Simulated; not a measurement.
# The complex V_N-V_Be in Be3N2 (P6_3/mmc) at charge +1, part 2 of 3

Aim: the structure, spin and electronic states of V_N-V_Be in Be3N2 (P6_3/mmc) with charge +1. The model is a cell of 120 host atoms with 1 N and 1 Be taken out.

Plane-wave PAW DFT, PBEsol; relaxation and single points of a defect supercell at fixed charge in a uniform background.

So far. Step 2 (Relaxation, PBEsol): After 80 cycles the residual stands at 1.9e-4, against 2.6e-4 at cycle 41 and a least value of 1.9e-4. The cap of 80 cycles in the input ended the loop.

### 3. Geometry

Level of this step: plane-wave PAW DFT, PBEsol; relaxation of all atoms of a defect supercell at fixed charge in a uniform background.

Each atom starts 0.05 Å or so off its site in a random direction: a symmetric start keeps its symmetry, and would miss off-centre moves and Jahn–Teller distortions. Forces are taken at one point at (¼, ¼, ¼). The cell holds 1 electron fewer than the neutral one, with a uniform background that keeps it neutral on the whole.

Run again with a Fermi–Dirac width of 0.01 eV in place of fixed occupations.

The input, qp1.relax_smeared/input.yaml:

```yaml
crystal:
  lattice:
    - [8.51188336, 4.91433815, 0.0]
    - [-8.51188336, 4.91433815, 0.0]
    - [0.0, 0.0, 9.71005664]
  atoms:
    - { symbol: Be, position: [0.0, 0.33333333, 0.07824696] }
    - { symbol: Be, position: [0.16666667, 0.16666667, 0.07824696] }
    - { symbol: Be, position: [0.33333333, 0.0, 0.07824696] }
    - { symbol: Be, position: [0.0, 0.16666667, 0.57824696] }
    - { symbol: Be, position: [0.16666667, 0.0, 0.57824696] }
    - { symbol: Be, position: [0.33333333, 0.33333333, 0.57824696] }
    - { symbol: Be, position: [0.0, 0.16666667, 0.92175304] }
    - { symbol: Be, position: [0.16666667, 0.0, 0.92175304] }
    - { symbol: Be, position: [0.33333333, 0.33333333, 0.92175304] }
    - { symbol: Be, position: [0.0, 0.33333333, 0.42175304] }
    - { symbol: Be, position: [0.16666667, 0.16666667, 0.42175304] }
    - { symbol: Be, position: [0.33333333, 0.0, 0.42175304] }
    - { symbol: Be, position: [0.0, 0.0, 0.25] }
    - { symbol: Be, position: [0.16666667, 0.33333333, 0.25] }
    - { symbol: Be, position: [0.33333333, 0.16666667, 0.25] }
    - { symbol: Be, position: [0.0, 0.0, 0.75] }
    - { symbol: Be, position: [0.16666667, 0.33333333, 0.75] }
    - { symbol: Be, position: [0.33333333, 0.16666667, 0.75] }
    - { symbol: "N", position: [0.0, 0.0, 0.0] }
    - { symbol: "N", position: [0.16666667, 0.33333333, 0.0] }
    - { symbol: "N", position: [0.33333333, 0.16666667, 0.0] }
    - { symbol: "N", position: [0.0, 0.0, 0.5] }
    - { symbol: "N", position: [0.16666667, 0.33333333, 0.5] }
    - { symbol: "N", position: [0.33333333, 0.16666667, 0.5] }
    - { symbol: "N", position: [0.0, 0.33333333, 0.25] }
    - { symbol: "N", position: [0.16666667, 0.16666667, 0.25] }
    - { symbol: "N", position: [0.33333333, 0.0, 0.25] }
    - { symbol: "N", position: [0.0, 0.16666667, 0.75] }
    - { symbol: "N", position: [0.16666667, 0.0, 0.75] }
    - { symbol: "N", position: [0.33333333, 0.33333333, 0.75] }
    - { symbol: Be, position: [0.0, 0.83333333, 0.07824696] }
    - { symbol: Be, position: [0.16666667, 0.66666667, 0.07824696] }
    - { symbol: Be, position: [0.33333333, 0.5, 0.07824696] }
    - { symbol: Be, position: [0.0, 0.66666667, 0.57824696] }
    - { symbol: Be, position: [0.16666667, 0.5, 0.57824696] }
    - { symbol: Be, position: [0.33333333, 0.83333333, 0.57824696] }
    - { symbol: Be, position: [0.0, 0.66666667, 0.92175304] }
    - { symbol: Be, position: [0.16666667, 0.5, 0.92175304] }
    - { symbol: Be, position: [0.33333333, 0.83333333, 0.92175304] }
    - { symbol: Be, position: [0.0, 0.83333333, 0.42175304] }
    - { symbol: Be, position: [0.16666667, 0.66666667, 0.42175304] }
    - { symbol: Be, position: [0.33333333, 0.5, 0.42175304] }
    - { symbol: Be, position: [0.0, 0.5, 0.25] }
    - { symbol: Be, position: [0.16666667, 0.83333333, 0.25] }
    - { symbol: Be, position: [0.33333333, 0.66666667, 0.25] }
    - { symbol: Be, position: [0.0, 0.5, 0.75] }
    - { symbol: Be, position: [0.16666667, 0.83333333, 0.75] }
    - { symbol: Be, position: [0.33333333, 0.66666667, 0.75] }
    - { symbol: "N", position: [0.0, 0.5, 0.0] }
    - { symbol: "N", position: [0.16666667, 0.83333333, 0.0] }
    - { symbol: "N", position: [0.33333333, 0.66666667, 0.0] }
    - { symbol: "N", position: [0.0, 0.5, 0.5] }
    - { symbol: "N", position: [0.16666667, 0.83333333, 0.5] }
    - { symbol: "N", position: [0.33333333, 0.66666667, 0.5] }
    - { symbol: "N", position: [0.0, 0.83333333, 0.25] }
    - { symbol: "N", position: [0.16666667, 0.66666667, 0.25] }
    - { symbol: "N", position: [0.33333333, 0.5, 0.25] }
    - { symbol: "N", position: [0.0, 0.66666667, 0.75] }
    - { symbol: "N", position: [0.16666667, 0.5, 0.75] }
    - { symbol: "N", position: [0.33333333, 0.83333333, 0.75] }
    - { symbol: Be, position: [0.5, 0.33333333, 0.07824696] }
    - { symbol: Be, position: [0.66666667, 0.16666667, 0.07824696] }
    - { symbol: Be, position: [0.83333333, 0.0, 0.07824696] }
    - { symbol: Be, position: [0.5, 0.16666667, 0.57824696] }
    - { symbol: Be, position: [0.66666667, 0.0, 0.57824696] }
    - { symbol: Be, position: [0.83333333, 0.33333333, 0.57824696] }
    - { symbol: Be, position: [0.5, 0.16666667, 0.92175304] }
    - { symbol: Be, position: [0.66666667, 0.0, 0.92175304] }
    - { symbol: Be, position: [0.83333333, 0.33333333, 0.92175304] }
    - { symbol: Be, position: [0.5, 0.33333333, 0.42175304] }
    - { symbol: Be, position: [0.66666667, 0.16666667, 0.42175304] }
    - { symbol: Be, position: [0.83333333, 0.0, 0.42175304] }
    - { symbol: Be, position: [0.5, 0.0, 0.25] }
    - { symbol: Be, position: [0.66666667, 0.33333333, 0.25] }
    - { symbol: Be, position: [0.83333333, 0.16666667, 0.25] }
    - { symbol: Be, position: [0.5, 0.0, 0.75] }
    - { symbol: Be, position: [0.66666667, 0.33333333, 0.75] }
    - { symbol: Be, position: [0.83333333, 0.16666667, 0.75] }
    - { symbol: "N", position: [0.5, 0.0, 0.0] }
    - { symbol: "N", position: [0.66666667, 0.33333333, 0.0] }
    - { symbol: "N", position: [0.83333333, 0.16666667, 0.0] }
    - { symbol: "N", position: [0.5, 0.0, 0.5] }
    - { symbol: "N", position: [0.66666667, 0.33333333, 0.5] }
    - { symbol: "N", position: [0.83333333, 0.16666667, 0.5] }
    - { symbol: "N", position: [0.5, 0.33333333, 0.25] }
    - { symbol: "N", position: [0.66666667, 0.16666667, 0.25] }
    - { symbol: "N", position: [0.83333333, 0.0, 0.25] }
    - { symbol: "N", position: [0.5, 0.16666667, 0.75] }
    - { symbol: "N", position: [0.66666667, 0.0, 0.75] }
    - { symbol: "N", position: [0.83333333, 0.33333333, 0.75] }
    - { symbol: Be, position: [0.5, 0.83333333, 0.07824696] }
    - { symbol: Be, position: [0.66666667, 0.66666667, 0.07824696] }
    - { symbol: Be, position: [0.83333333, 0.5, 0.07824696] }
    - { symbol: Be, position: [0.66666667, 0.5, 0.57824696] }
    - { symbol: Be, position: [0.83333333, 0.83333333, 0.57824696] }
    - { symbol: Be, position: [0.5, 0.66666667, 0.92175304] }
    - { symbol: Be, position: [0.66666667, 0.5, 0.92175304] }
    - { symbol: Be, position: [0.83333333, 0.83333333, 0.92175304] }
    - { symbol: Be, position: [0.5, 0.83333333, 0.42175304] }
    - { symbol: Be, position: [0.66666667, 0.66666667, 0.42175304] }
    - { symbol: Be, position: [0.83333333, 0.5, 0.42175304] }
    - { symbol: Be, position: [0.5, 0.5, 0.25] }
    - { symbol: Be, position: [0.66666667, 0.83333333, 0.25] }
    - { symbol: Be, position: [0.83333333, 0.66666667, 0.25] }
    - { symbol: Be, position: [0.5, 0.5, 0.75] }
    - { symbol: Be, position: [0.66666667, 0.83333333, 0.75] }
    - { symbol: Be, position: [0.83333333, 0.66666667, 0.75] }
    - { symbol: "N", position: [0.5, 0.5, 0.0] }
    - { symbol: "N", position: [0.66666667, 0.83333333, 0.0] }
    - { symbol: "N", position: [0.83333333, 0.66666667, 0.0] }
    - { symbol: "N", position: [0.66666667, 0.83333333, 0.5] }
    - { symbol: "N", position: [0.83333333, 0.66666667, 0.5] }
    - { symbol: "N", position: [0.5, 0.83333333, 0.25] }
    - { symbol: "N", position: [0.66666667, 0.66666667, 0.25] }
    - { symbol: "N", position: [0.83333333, 0.5, 0.25] }
    - { symbol: "N", position: [0.5, 0.66666667, 0.75] }
    - { symbol: "N", position: [0.66666667, 0.5, 0.75] }
    - { symbol: "N", position: [0.83333333, 0.83333333, 0.75] }
  host:
    repeats: [2, 2, 1]
    atoms:
      - { symbol: Be, position: [0.0, 0.66666667, 0.07824696] }
      - { symbol: Be, position: [0.33333333, 0.33333333, 0.07824696] }
      # ... 28 more atoms of the perfect host
total_charge: 1
basis:
  ecutwfc: 420
  xc_grid: 2
hamiltonian:
  xc: pbesol
kpoints:
  mp_grid: { grid: [1, 1, 1], shift: [0.25, 0.25, 0.25] }
scf:
  occupations: { method: fermi_dirac, width: 0.01 }
  max_iter: 80
output:
  forces: true
  charged_corrections:
    epsilon: [4.54, 4.54, 5.47]
    static_epsilon: [11.71, 11.71, 32.82]
    defect_position: [0.5, 0.583333, 0.539123]
relax:
  f_tol: 0.02
  max_steps: 80
  random_displacement: { amplitude: 0.05, seed: 5618 }
checkpoint:
  write: "../qp1.relax_smeared.run"
  compress: false
  write_wavefunctions: true
  write_every: 100000
```

Run with:

```
$ dft run input.yaml --threads 4 --pin off --max-ram 7536MiB --backend cpu --events-out ev --progress --plain --runs-dir out
```

Numbers of over 12 decimals in the logs are rounded to 6 here.

Output:

```text
[...]
Crystal: 118 atoms, lattice volume = 812.349 Å³
Basis set: ecut = 420 eV, 15933 PW (Γ), exchange–correlation on 144×144×144 points (8 copies of the dense FFT grid, shifted against one another)
Bands: 306, of which v1, the nominal top of the filled ones, is band 188 counted from 1 (187 counted from 0)
Symmetry: 1 space group operations
k-points: 1
[...]
SCF iter   1: F=—  HF=-24335.479258 eV  |F-HF|=—  |Δ(HF+E_count)|=         —  Δρ=1.98e-2  dr2=5.67e0  ethr=1.77e-3  ⟨swp⟩=7.0  Hψ=1734  notcnv=0  defer=83
[...]
SCF iter  12: F=-24334.728348 eV  HF=-24334.728350 eV  |F-HF|=1.52e-6  |Δ(HF+E_count)|=   9.29e-7  Δρ=8.85e-6  dr2=1.66e-6  ethr=2.66e-9  ⟨swp⟩=2.0  Hψ=506  notcnv=0
SCF 1 converged in 12 iterations: F = -24334.728348 eV  dr2 = 1.66e-6
[...]
relax step   1: F+E_penalty+E_count = -24334.72834816 eV  Δ(F+E_penalty+E_count) = +0.000e0 eV  max|allowed force component| = 2.121e0 eV/Å  Δτ_max = 0.0000 Å  (12 SCF iters, dr2 threshold 1.00e-5 eV, accepted)
[... the SCF cycles and remarks between the steps are left out from here to the last step ...]
relax step   2: F+E_penalty+E_count = -24337.47315595 eV  Δ(F+E_penalty+E_count) = -2.745e0 eV  max|allowed force component| = 1.908e0 eV/Å  Δτ_max = 0.1273 Å  (12 SCF iters, dr2 threshold 1.00e-4 eV, accepted)
relax step   3: F+E_penalty+E_count = -24340.12125531 eV  Δ(F+E_penalty+E_count) = -2.648e0 eV  max|allowed force component| = 1.019e0 eV/Å  Δτ_max = 0.1950 Å  (6 SCF iters, dr2 threshold 1.00e-4 eV, accepted)
relax step   4: F+E_penalty+E_count = -24340.68002744 eV  Δ(F+E_penalty+E_count) = -5.588e-1 eV  max|allowed force component| = 3.258e-1 eV/Å  Δτ_max = 0.2000 Å  (6 SCF iters, dr2 threshold 1.00e-4 eV, accepted)
relax step   5: F+E_penalty+E_count = -24340.76763362 eV  Δ(F+E_penalty+E_count) = -8.761e-2 eV  max|allowed force component| = 2.426e-1 eV/Å  Δτ_max = 0.1742 Å  (6 SCF iters, dr2 threshold 1.09e-5 eV, accepted)
relax step   6: F+E_penalty+E_count = -24340.79985659 eV  Δ(F+E_penalty+E_count) = -3.222e-2 eV  max|allowed force component| = 1.083e-1 eV/Å  Δτ_max = 0.0886 Å  (6 SCF iters, dr2 threshold 6.02e-6 eV, accepted)
relax step   7: F+E_penalty+E_count = -24340.80936769 eV  Δ(F+E_penalty+E_count) = -9.511e-3 eV  max|allowed force component| = 3.437e-2 eV/Å  Δτ_max = 0.0472 Å  (6 SCF iters, dr2 threshold 2.34e-6 eV, accepted)
SCF iter   1: F=—  HF=-24340.810203 eV  |F-HF|=—  |Δ(HF+E_count)|=         —  Δρ=3.48e-4  dr2=1.22e-3  ethr=3.88e-6  ⟨swp⟩=5.0  Hψ=855  notcnv=0  defer=112
[...]
SCF iter   6: F=-24340.810237 eV  HF=-24340.810237 eV  |F-HF|=1.27e-9  |Δ(HF+E_count)|=   3.48e-9  Δρ=4.56e-7  dr2=2.45e-9  ethr=7.64e-12  ⟨swp⟩=2.0  Hψ=685  notcnv=0
SCF 8 converged in 6 iterations: F = -24340.810237 eV  dr2 = 2.45e-9
relax step   8: F+E_penalty+E_count = -24340.81023691 eV  Δ(F+E_penalty+E_count) = -8.692e-4 eV  max|allowed force component| = 1.893e-2 eV/Å  Δτ_max = 0.0065 Å  (6 SCF iters, accepted)
NSCF: frozen V_eff on 1 k-points
the band table was solved once a step of the walk had ended and its energy, with any forces and stress, was formed, with the checks that follow a solve (1407 applications of the Hamiltonian). They found nothing against the state; [...]
SCF converged after 6 iterations
Free energy (F): -24340.810237 eV
[...]
Internal energy: -24340.810237 eV  (E = F + TS)
E sigma→0 (E₀):  -24340.810237 eV
Fermi energy:    8.610793 eV
[...]
--- Forces (eV/Å), atoms counted from 1 ---
  atom   1  Be     0.00061594    -0.00090767     0.00035629
  atom   2  Be    -0.00077521     0.00120687     0.00152162
  [... 3 atoms left out ...]
  atom   6  Be    -0.00422096     0.00139818     0.00107801
  [... 35 atoms left out ...]
  atom  42  Be     0.00046309     0.00279496     0.00282552
  [... 11 atoms left out ...]
  atom  54  N     -0.00054969    -0.00530820    -0.00348065
  [... 15 atoms left out ...]
  atom  70  Be     0.00121488     0.00036678    -0.00113774
  [... 23 atoms left out ...]
  atom  94  Be    -0.00322769     0.00195201     0.00146220
  [... 4 atoms left out ...]
  atom  99  Be     0.00013091    -0.00296625     0.00270703
  atom 100  Be    -0.00228193    -0.00110984     0.00211601
  [... 4 atoms left out ...]
  atom 105  Be    -0.01321914     0.00763068    -0.00255686
  [... 5 atoms left out ...]
  atom 111  N      0.00569632     0.00327060    -0.00462020
  [... 4 atoms left out ...]
  atom 116  N      0.00336982     0.00044020     0.01567987
  [... 2 atoms left out ...]
  max |Σ_I F_I| component: 2.32e-5 eV/Å
--- Charged-cell corrections in eV (Makov–Payne, q = +1.000 e, ε = [11.710, 11.710, 32.820]) ---
  F (periodic)     = -24340.810237  (uncorrected; the corrections below are reported, never added to it)
  E_corr1          = +0.124288  (monopole, q²α_M/2ε̄L, of the cell on which ε is isotropic)
  F Makov-Payne    = -24340.685949  (F + E_corr1; no measured alignment; for a localised charge, not one spread in a band: unchecked)
  no potential alignment in this run, which stands beside a crystal: run the host's input off dft write-host-input, and read the two finished runs by dft place-levels (neither reads a slab, a wire or a sheet, whose cell leaves a vacuum)
--- Band table (eV) ---
[...]
--- Relaxed structure (8 steps of the walk, 8 accepted, 0 SCFs on fresh bases) ---
  F+E_penalty+E_count = -24340.81023691 eV   max|allowed force component| = 1.893e-2 eV/Å
  atoms:
    - { symbol: Be, position: [0.002708, 0.335742, 0.076019] }
    - { symbol: Be, position: [0.164314, 0.166235, 0.074503] }
    [... 3 atoms left out ...]
    - { symbol: Be, position: [0.297175, 0.300462, 0.589461] }
    [... 35 atoms left out ...]
    - { symbol: Be, position: [0.301806, 0.509626, 0.415713] }
    [... 11 atoms left out ...]
    - { symbol: N, position: [0.320353, 0.663998, 0.500182] }
    [... 15 atoms left out ...]
    - { symbol: Be, position: [0.500138, 0.297298, 0.411440] }
    [... 23 atoms left out ...]
    - { symbol: Be, position: [0.702763, 0.502942, 0.589369] }
    [... 4 atoms left out ...]
    - { symbol: Be, position: [0.499997, 0.809798, 0.428799] }
    - { symbol: Be, position: [0.698162, 0.707563, 0.415760] }
    [... 4 atoms left out ...]
    - { symbol: Be, position: [0.499933, 0.505731, 0.749729] }
    [... 5 atoms left out ...]
    - { symbol: N, position: [0.679554, 0.843398, 0.500178] }
    [... 4 atoms left out ...]
    - { symbol: N, position: [0.499934, 0.664382, 0.761150] }
    [... 2 atoms left out ...]
```

The job ended after 1.9 min (4 threads of Arm Neoverse V1, shared host; peak memory 1.7 GiB; 7.1 min of CPU time).

The steps of the relaxation:

```
step  energy less that of the first step (eV)  largest force component (eV/Å)
   1                                   0.0000                          2.1210
   2                                  -2.7448                          1.9080
   3                                  -5.3929                          1.0185
   4                                  -5.9517                          0.3258
   5                                  -6.0393                          0.2426
   6                                  -6.0715                          0.1083
   7                                  -6.0810                          0.0344
   8                                  -6.0819                          0.0189
```

The atoms that moved most (Å, from the sites as typed, ahead of the random displacement, the mean shift of all atoms taken out):

```
 atom      dx      dy      dz  length
 Be42  -0.351  -0.107  -0.057   0.372
Be100  -0.081   0.356  -0.056   0.369
 Be70   0.307  -0.176  -0.098   0.367
 Be94   0.281   0.192   0.110   0.358
  Be6  -0.029  -0.339   0.111   0.358
Be106   0.009  -0.096  -0.239   0.258
 Be48   0.087   0.040  -0.238   0.257
 Be99   0.199  -0.115   0.071   0.241
```

The largest force component ends at 0.0189 eV/Å, within the tolerance of 0.02 eV/Å. The energy fell by 6.08 eV, counted from the randomly displaced start.

The atoms nearest to the centre after the run:

```
 atom  distance (Å)
Be100         2.084
 Be42         2.084
Be105         2.182
 N111         2.298
 N116         2.298
  N54         2.300
 Be99         2.470
  Be6         2.530
 Be94         2.532
```

[end of part 2 of 3]

[Logs are printed without paths, hosts, clocks, repeated set-up lines and the standing remarks that a program may print on its own settings, such as how far it seeks lower states.]

[Hosts, paths, dates, database ids (printed as entryN), source tags and the programs' standing remarks are cut or masked in the printed files.]

[A defect's name tells the site on which it was built; relaxed atoms can leave that site.]

[For some hosts the program warned that the k-mesh of the response run may be too coarse for force constants and the static dielectric constant; such warnings are not shown here.]
